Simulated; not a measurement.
## GaP (F-43m): optical mode 1 T2, singlet against strain, fitted and tested on a withheld row

System: GaP (F-43m), 1 P and 1 Ga in the cell. From the study “GaP (F-43m) under biaxial strain in the (001) plane”.

Method: DFT LDA, scalar-relativistic, plane waves, PAW; PAW set soft_1. Settings shared by all rows: cutoff 420 eV. With the field response the log warns that the k mesh is coarse for the force constants too, so the frequencies are to be taken as unconverged. These are harmonic frequencies at zero temperature: anharmonic shifts, linewidths and thermal expansion are left out. The PAW files were made for PBE; the program adapts parts of them to the functional of the run, but their partial waves stay those of PBE, an approximation that was not tested in this session. Only the zone centre was solved, so an instability at another wavevector cannot show here.

Without the LO-TO term; optical modes are counted from below at rest and tracked from member to member by their patterns, and modes that stay within 0.3 cm⁻¹ of each other stand once; labels, where given, are those at rest; the edges not held and the atoms are relaxed in each cell.

Computed values, one withheld:

```csv
strain (%),"optical mode 1 T2, singlet (cm⁻¹)"
-4,388.90
-3,?
-2,376.61
-1,370.71
0,364.97
1,359.40
2,353.99
3,348.72
4,343.59
```

Choose a law, fit it, and give the withheld optical mode 1 T2, singlet (strain = -3 %).

**Law.** A mode that keeps its pattern shifts smoothly with strain, linearly at first; a cubic holds the slope and its change. In symbols, ω = c0 + c1 x + c2 x² + c3 x³, x in %, with optical mode 1 T2, singlet in cm⁻¹.

**Fit.** Least squares on 8 rows gives c0 = 364.977, c1 = -5.652, c2 = 0.079393 and c3 = -7.2435e-4.

| strain (%) | computed | fit | computed − fit |
| --- | --- | --- | --- |
| -4 | 388.90 | 388.902 | -0.002 |
| -2 | 376.61 | 376.604 | 0.006 |
| -1 | 370.71 | 370.709 | 0.001 |
| 0 | 364.97 | 364.977 | -0.007 |
| 1 | 359.40 | 359.404 | -0.004 |
| 2 | 353.99 | 353.985 | 0.005 |
| 3 | 348.72 | 348.716 | 0.004 |
| 4 | 343.59 | 343.593 | -0.003 |

At zero strain the mode shifts by -5.65 cm⁻¹, or -1.55 %, for each percent of strain.

**Prediction.** At strain = -3 % the law predicts 382.667 cm⁻¹. The computed value is 382.68 cm⁻¹, 0.013 above the prediction (under 0.1 % of it). The row lies between fitted rows, so this is an interpolation. The miss is 3 times the rms residual of the fit, 0.004.

Wall times in the study that this comes from, which may hold more runs than are used here (LDA, GaP, 2 atoms, cutoff 420 eV), all on 4 threads of Intel Xeon 6975P-C (Granite Rapids), shared host:

| run | k-mesh | runs | wall time |
| --- | --- | --- | --- |
| cell relaxation | 8×8×8 | 1 | 2.4 s |
| cell relaxation | 12×12×12 | 9 | 1.4 to 8.4 s each |
| DFPT phonons | 12×12×12 | 9 | 17 to 61 s each |

[Logs are printed without paths, hosts, clocks, repeated set-up lines and the standing remarks that a program may print on its own settings, such as how far it seeks lower states.]

[Hosts, paths, dates, database ids (printed as entryN), source tags and the programs' standing remarks are cut or masked in the printed files.]
